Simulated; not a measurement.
# CsGeBr3 with random displacements of 0.13 Å: spectral function in the small cell's zone, part 3 of 3

Aim: the bands of CsGeBr3 with random displacements of 0.13 Å unfolded onto the small cell's zone, to see what atomic motion does to them. Spin–orbit coupling is left out of the bands unless a step names it.

DFT, LDA, plane-wave PAW, default files, scalar-relativistic.

So far, gap on the k-mesh (eV): step 2 (unfolding onto the small cell) 1.23.

## (4) Other settings: basis.ecutwfc = "450 eV"

This step: DFT, LDA, plane-wave PAW, default files, scalar-relativistic; changed: basis.ecutwfc = "450 eV".

System of this step: CsGeBr3. The cell holds 20 atoms: 4 Cs, 12 Br and 4 Ge. Cell: a = 9.754 Å, b = 9.754 Å, c = 9.754 Å, α = 71.1°, β = 71.1°, γ = 108.9°. It derives from CsGeBr3. How the cell was made: thermal; rms displacement (Å): 0.13.

Some settings are changed to see whether the read-outs move.

Contents of input.yaml:

```yaml
crystal:
  lattice:
    - [0.0, 9.1666660452, 3.3349688208]
    - [7.9385656632, -4.5833330226, 3.3349688208]
    - [7.9385656632, 4.5833330226, -3.3349688208]
  atoms:
    - { symbol: Cs, position: [0.991481428, 0.9922020586, 0.9973663772] }
    - { symbol: Cs, position: [0.0008960008, 0.504193417, 0.4983307185] }
    - { symbol: Cs, position: [0.5095519266, 0.00651254, 0.5014580449] }
    - { symbol: Cs, position: [0.4910705464, 0.4951209329, 0.0006172546] }
    - { symbol: Br, position: [0.259495959, 0.4966933221, 0.7384578513] }
    - { symbol: Br, position: [0.2548479074, 0.9853839633, 0.242292137] }
    - { symbol: Br, position: [0.7620026881, 0.4960812646, 0.2406469398] }
    - { symbol: Br, position: [0.7677797513, 0.0071485908, 0.7207310981] }
    - { symbol: Br, position: [0.4920911939, 0.268383313, 0.7303891904] }
    - { symbol: Br, position: [0.5155686481, 0.7739049098, 0.2356810243] }
    - { symbol: Br, position: [0.9966738499, 0.2722524569, 0.2254968052] }
    - { symbol: Br, position: [0.0174618477, 0.7775989599, 0.7207372502] }
    - { symbol: Br, position: [0.2731180509, 0.2717237858, 0.4916106937] }
    - { symbol: Br, position: [0.2579121709, 0.7621389676, 0.9970331248] }
    - { symbol: Br, position: [0.7661519233, 0.2656463678, 0.0032027871] }
    - { symbol: Br, position: [0.7580223362, 0.7619621582, 0.5105338878] }
    - { symbol: Ge, position: [0.4663530134, 0.4703592603, 0.5353690503] }
    - { symbol: Ge, position: [0.4722573955, 0.9775175484, 0.0273561268] }
    - { symbol: Ge, position: [0.9555328371, 0.4762733299, 0.0293038682] }
    - { symbol: Ge, position: [0.9734534403, 0.9694064968, 0.5265798577] }
kpoints:
  mp_grid: { grid: [4, 4, 4] }
scf:
  occupations: { method: fermi_dirac, width: 0.02 }
  n_extra_bands: 35
hamiltonian:
  xc: lda
  pseudopotentials: { kind: paw }
output:
  forces: true
  stress: true
  eigenstates:
    kpoints:
      - [0.0, 0.0, 0.0]
      - [0.08333333, 0.08333333, -0.08333333]
      - [0.16666667, 0.16666667, -0.16666667]
      - [0.25, 0.25, -0.25]
      - [0.33333333, 0.33333333, -0.33333333]
      - [0.41666667, 0.41666667, -0.41666667]
      # [... 16 more points ...]
      - [0.018538, 0.0, 0.018538]
      - [0.009269, 0.0, 0.009269]
    e_range: [-9.0, 7.0]
    unfold: { supercell_matrix: [[1, 1, -1], [1, -1, 1], [1, -1, -1]] }
basis:
  ecutwfc: "450 eV"
```

Command:

```sh
$ dft run input.yaml --threads 4 --pin off --max-ram 10240MiB --backend cpu --events-out ev --progress --plain --runs-dir out
```

Numbers of over 12 decimals in the logs are rounded to 6 here.

Log:

```text
[...]
Crystal: 20 atoms, lattice volume = 728.059 Å³
Basis set: ecut = 450 eV, 15779 PW (Γ)
Bands: 123, of which v1, the nominal top of the filled ones, is band 88 counted from 1 (87 counted from 0)
Symmetry: 1 space group operations
[...]
k-points: 36 of 64 (time reversal used)
[...]
SCF iter   1: F=—  HF=-71230.024722 eV  |F-HF|=—  |Δ(HF+E_count)|=         —  Δρ=3.69e-3  dr2=6.03e-2  ethr=1.77e-3  ⟨swp⟩=7.5  Hψ=21379  notcnv=0  defer=471
[...]
SCF iter   8: F=-71230.011498 eV  HF=-71230.011498 eV  |F-HF|=5.10e-8  |Δ(HF+E_count)|=   3.67e-8  Δρ=1.90e-6  dr2=3.74e-8  ethr=5.68e-11  ⟨swp⟩=13.9  Hψ=26065  notcnv=0
SCF 1 converged in 8 iterations: F = -71230.011498 eV  dr2 = 3.74e-8
[...]
SCF converged after 8 iterations
Free energy (F): -71230.011498 eV
[...]
Internal energy: -71230.011498 eV  (E = F + TS)
E sigma→0 (E₀):  -71230.011498 eV
Fermi energy:    4.388284 eV
[...]
--- Forces (eV/Å), atoms counted from 1 ---
  atom   1  Cs     0.03556097     0.00458980     0.00743646
  atom   2  Cs    -0.03627419     0.02410380     0.03398075
  atom   3  Cs    -0.03485704    -0.00093069    -0.01899731
  atom   4  Cs     0.03942358    -0.06898830    -0.03334861
  atom   5  Br     0.18908134    -0.14840679    -0.18207538
  atom   6  Br     0.07860409    -0.04479426     0.04018370
  atom   7  Br     0.51347739    -0.36777245    -0.39093978
  atom   8  Br     0.34889839    -0.04321401    -0.23064519
  atom   9  Br     0.01770442     0.88206262    -0.54915032
  atom  10  Br    -0.06952977    -0.31492195     0.13353931
  atom  11  Br     0.02529620     0.25497760    -0.12922932
  atom  12  Br     0.05506887     0.30575601    -0.34239695
  atom  13  Br    -0.25368370    -0.20134306    -0.22196415
  atom  14  Br     0.23720528     0.19743506     0.18504522
  atom  15  Br    -0.58699713    -0.47481179    -0.44049559
  atom  16  Br    -0.24122498    -0.03596809    -0.15026529
  atom  17  Ge     0.01916259    -0.51230172     0.87644189
  atom  18  Ge    -0.30996827     0.15433414    -0.18350980
  atom  19  Ge    -0.02418603     0.67560519     0.93068072
  atom  20  Ge    -0.00275381    -0.28541429     0.66563493
  max |Σ_I F_I| component: 7.47e-5 eV/Å
--- Stress (GPa, compression-positive) ---
       -0.952465      -0.059254      -0.086626
       -0.059254      -1.045963      -0.021181
       -0.086627      -0.021181      -1.046345
  P = ⅓ Tr σ = -1.0149 GPa (-10.149 kbar)
--- Band table (eV; the first three rows and the last of 36) ---
  k-point 0: bands = [... 84 lower, 1.8802, 2.8354, 3.1085, 3.1289, 5.4236, 5.4897, 5.5409, 5.7050, ... 31 higher]
  k-point 1: bands = [... 84 lower, 1.8266, 2.5116, 2.8388, 2.9656, 5.4759, 5.6466, 5.9894, 6.0580, ... 31 higher]
  k-point 2: bands = [... 84 lower, 1.8824, 1.9688, 2.6599, 2.8136, 5.4834, 5.6620, 6.6671, 6.7734, ... 31 higher]
  k-point 35: bands = [... 84 lower, 2.0579, 2.2389, 2.4168, 3.7715, 5.0050, 5.2142, 5.2820, 5.9625, ... 31 higher]
```

Run time: 2.5 min. Hardware: 4 threads of Intel Xeon at 2.60GHz (Ice Lake), shared host; peak memory 3.9 GiB; 9.8 min of CPU time.

This step gave:

- free energy: -71230.0115 eV
- Fermi energy: 4.388 eV
- symmetry operations: 1
- pressure: -1.015 GPa
- gap on the k-mesh: 1.233 eV

A(k,E), total over k along the path and E. Zero: valence-band maximum.

Values in eV⁻¹, 12 rows by 16 columns, each cell a mean:
```
2.29 2.35 2.49 2.03 1.88 1.92 2.60 2.97 2.83 2.51 2.28 2.49 2.76 3.11 2.94 2.96
3.08 3.17 1.52 1.30 1.41 1.38 1.25 2.03 2.51 3.10 3.05 3.27 2.33 0.90 0.70 0.68
1.30 1.22 1.53 0.30 0.26 0.28 0.87 0.47 0.76 1.17 1.32 1.08 1.21 0.51 0.28 0.27
0.27 0.18 0.72 1.91 1.79 1.80 1.28 0.69 0.35 0.21 0.28 0.19 0.23 1.18 1.37 1.37
0.11 0.11 0.15 0.61 0.93 0.87 0.23 0.13 0.11 0.11 0.11 0.10 0.11 0.17 0.21 0.22
0.20 0.20 0.47 0.75 0.62 0.65 0.73 0.33 0.22 0.20 0.20 0.20 0.27 0.69 0.80 0.81
2.04 2.15 2.29 2.13 2.14 2.13 1.92 1.62 1.60 1.83 2.00 1.78 1.71 1.38 1.26 1.25
2.68 2.61 2.31 2.47 2.53 2.53 2.67 3.27 3.37 2.96 2.72 3.06 3.34 3.24 3.27 3.28
1.23 1.75 2.13 1.74 1.64 1.65 1.85 1.42 1.13 1.22 1.20 1.27 1.43 1.60 1.48 1.45
1.30 0.76 0.26 0.19 0.18 0.18 0.27 0.82 1.12 1.25 1.33 1.14 0.73 0.53 0.61 0.64
0.22 0.17 0.12 0.08 0.07 0.07 0.12 0.16 0.18 0.20 0.22 0.19 0.16 0.13 0.13 0.13
1.32 1.13 0.66 0.32 0.17 0.20 0.63 1.06 1.27 1.32 1.32 1.30 1.03 0.71 0.70 0.71
```
Columns: k along the path (Å⁻¹) from 0 to 3.08 (not evenly spaced); rows upwards: E (eV) from -8.08 to 5.76.

Peaks of A(k,E) at the labelled points: for each region the eleven nearest the zero at most, each over 6 % of that point's highest, and the highest may be left out; weight and spread sum the levels within three half widths or 0.3 eV, so near peaks share levels. Peaks of the spectral function, the first 40 of 62 rows:

| point | weight on | E (eV) | A (1/eV) | weight near the peak | rms spread of levels (eV) |
| --- | --- | --- | --- | --- | --- |
| Γ | total | -7.52 | 1.871 | 0.966 | 0 |
| Γ | total | -4.92 | 3.12 | 1.951 | 0.069 |
| Γ | total | -4.18 | 1.892 | 1.195 | 0.228 |
| Γ | total | -2.32 | 6.206 | 5.886 | 0.191 |
| Γ | total | 2.62 | 1.82 | 1 | 0.07 |
| Γ | total | 3.6 | 3.873 | 3.717 | 0.247 |
| Γ | total | 4.2 | 3.458 | 2.91 | 0.199 |
| Γ | total | 5.54 | 4.41 | 2.972 | 0.126 |
| T | total | -3.56 | 4.647 | 4.692 | 0.235 |
| T | total | -3.14 | 3.726 | 4.962 | 0.28 |
| T | total | -1.9 | 4.652 | 2.965 | 0.111 |
| T | total | 0 | 1.717 | 0.96 | 0 |
| T | total | 1.46 | 3.707 | 2.874 | 0.118 |
| T | total | 4.24 | 1.88 | 2.335 | 0.284 |
| T | total | 4.84 | 4.136 | 3.408 | 0.206 |
| H_2 | total | -3.56 | 4.634 | 4.691 | 0.234 |
| H_2 | total | -3.14 | 3.731 | 4.963 | 0.28 |
| H_2 | total | -1.9 | 4.645 | 2.964 | 0.111 |
| H_2 | total | -0.02 | 1.713 | 0.96 | 0 |
| H_2 | total | 1.46 | 3.717 | 2.873 | 0.118 |
| H_2 | total | 4.24 | 1.891 | 2.31 | 0.282 |
| H_2 | total | 4.84 | 4.113 | 3.419 | 0.208 |
| H_0 | total | -3.56 | 4.634 | 4.695 | 0.235 |
| H_0 | total | -3.14 | 3.731 | 4.963 | 0.28 |
| H_0 | total | -1.9 | 4.644 | 2.965 | 0.111 |
| H_0 | total | -0.02 | 1.712 | 0.96 | 0 |
| H_0 | total | 1.46 | 3.671 | 2.874 | 0.121 |
| H_0 | total | 4.24 | 1.893 | 2.312 | 0.282 |
| H_0 | total | 4.84 | 4.118 | 3.441 | 0.212 |
| L | total | -4.74 | 2.64 | 1.963 | 0.11 |
| L | total | -3.42 | 2.047 | 1.805 | 0.267 |
| L | total | -2.56 | 5.582 | 4.898 | 0.182 |
| L | total | -1.56 | 1.455 | 1.056 | 0.172 |
| L | total | 2.2 | 1.646 | 0.984 | 0.024 |
| L | total | 4.76 | 4.515 | 5.275 | 0.301 |
| S_0 | total | -4.6 | 1.62 | 1.018 | 0.108 |
| S_0 | total | -3.76 | 2.323 | 2.012 | 0.212 |
| S_0 | total | -3 | 3.554 | 4.923 | 0.331 |
| S_0 | total | -2.6 | 3.929 | 4.007 | 0.244 |
| S_0 | total | -1.92 | 2.12 | 1.81 | 0.281 |

Edge weights, by row:

| state (among the solved points) | E (eV) | k1 | k2 | k3 | weight |
| --- | --- | --- | --- | --- | --- |
| valence top | 0 | 0.5 | 0.5 | 0.5 | 0.96 |
| valence top | 0 | 0 | 0.5 | 0 | 0.019 |
| valence top | 0 | 0.5 | 0 | 0 | 0.011 |
| conduction bottom | 1.233 | 0.5 | 0.5 | 0.5 | 0.966 |
| conduction bottom | 1.233 | 0 | 0.5 | 0 | 0.016 |

Levels are drawn here with a half width of 0.2 eV, so heights of A(k,E) don't compare between steps with other widths.

The two runs compared:

| quantity | this run | base run | difference |
| --- | --- | --- | --- |
| gap on the k-mesh (eV) | 1.2335 | 1.2334 | 5.3e-5 |

The gap on the k-mesh moves by 0.00 eV at most against the base run, so this change doesn't matter for them.

## (5) Outcome

```
least gap of the main run, on its meshes and path                                                       : 1.23 eV
valence top among the solved points                                                                     : 0.00 eV, weight 0.96 at (0.50, 0.50, 0.50) of the small cell's zone
conduction bottom among the solved points                                                               : 1.23 eV, weight 0.97 at (0.50, 0.50, 0.50) of the small cell's zone
weight of the stored levels near the edges (6 eV each way at most) held by levels of under half a state : 30 %, in 15.2 levels a point
strongest listed peak within 13 eV of the zero, at 1486.7 eV                                            : 2.4 eV binding, mostly Br 4p
strongest listed peak within 13 eV of the zero, at 21.2 eV                                              : 2.4 eV binding, mostly Br 4p
```

In words: In CsGeBr3 with random displacements of 0.13 Å, 42 % of the unfolded weight of the stored levels near the edges (6 eV each way at most) lies in levels of weight 0.8 or more, which follow one band of the small cell, and 30 % in levels under 0.5 (counting the strongest levels, 40 or so a point); close or degenerate levels can share a band's weight without a visible splitting, and the cell has a gap of 1.23 eV. At 21.2 eV the valence spectrum has its highest listed peaks within 10.8 eV at 2.4 eV (Br 4p) and 8.3 eV (Cs 5p). At 1486.7 eV the valence spectrum has its highest listed peaks within 13 eV at 2.4 eV (Br 4p) and 8.3 eV (Cs 5p). The shell named is the one with most of the intensity, cross sections included, not always the one with most states there. In the main run, from 1486.7 eV towards hard X-rays the Br 4s share grows by 14 points, as its cross section falls more slowly with photon energy than those of the shells it gains on. The structure comes from a computed Materials Project entry, not from a measurement. Semilocal functionals put filled localised shells such as Ge 3d too near the top of the filled states. The spectra rest on a 4×4×4 mesh, so closely spaced maxima can be ripples of the mesh. Spin–orbit coupling is left out, which matters for the heavy atoms here. Semilocal Kohn–Sham gaps are too small. Point labels of the unfolded spectra are those of the small cell's ideal zone; band tables of other cells use their own zones, and a strained cell shifts the points a little. One cell of 20 atoms and one direction of each star were sampled; over many such cells the split levels would merge into broadened bands.

[Logs are printed without paths, hosts, clocks, repeated set-up lines and the standing remarks that a program may print on its own settings, such as how far it seeks lower states.]

[Hosts, paths, dates, database ids (printed as entryN), source tags and the programs' standing remarks are cut or masked in the printed files.]

[Maps of the electrostatic potential energy from the program leave out the sawtooth potential of an applied field or a dipole correction, so their vacuum need not be flat; work functions include it.]
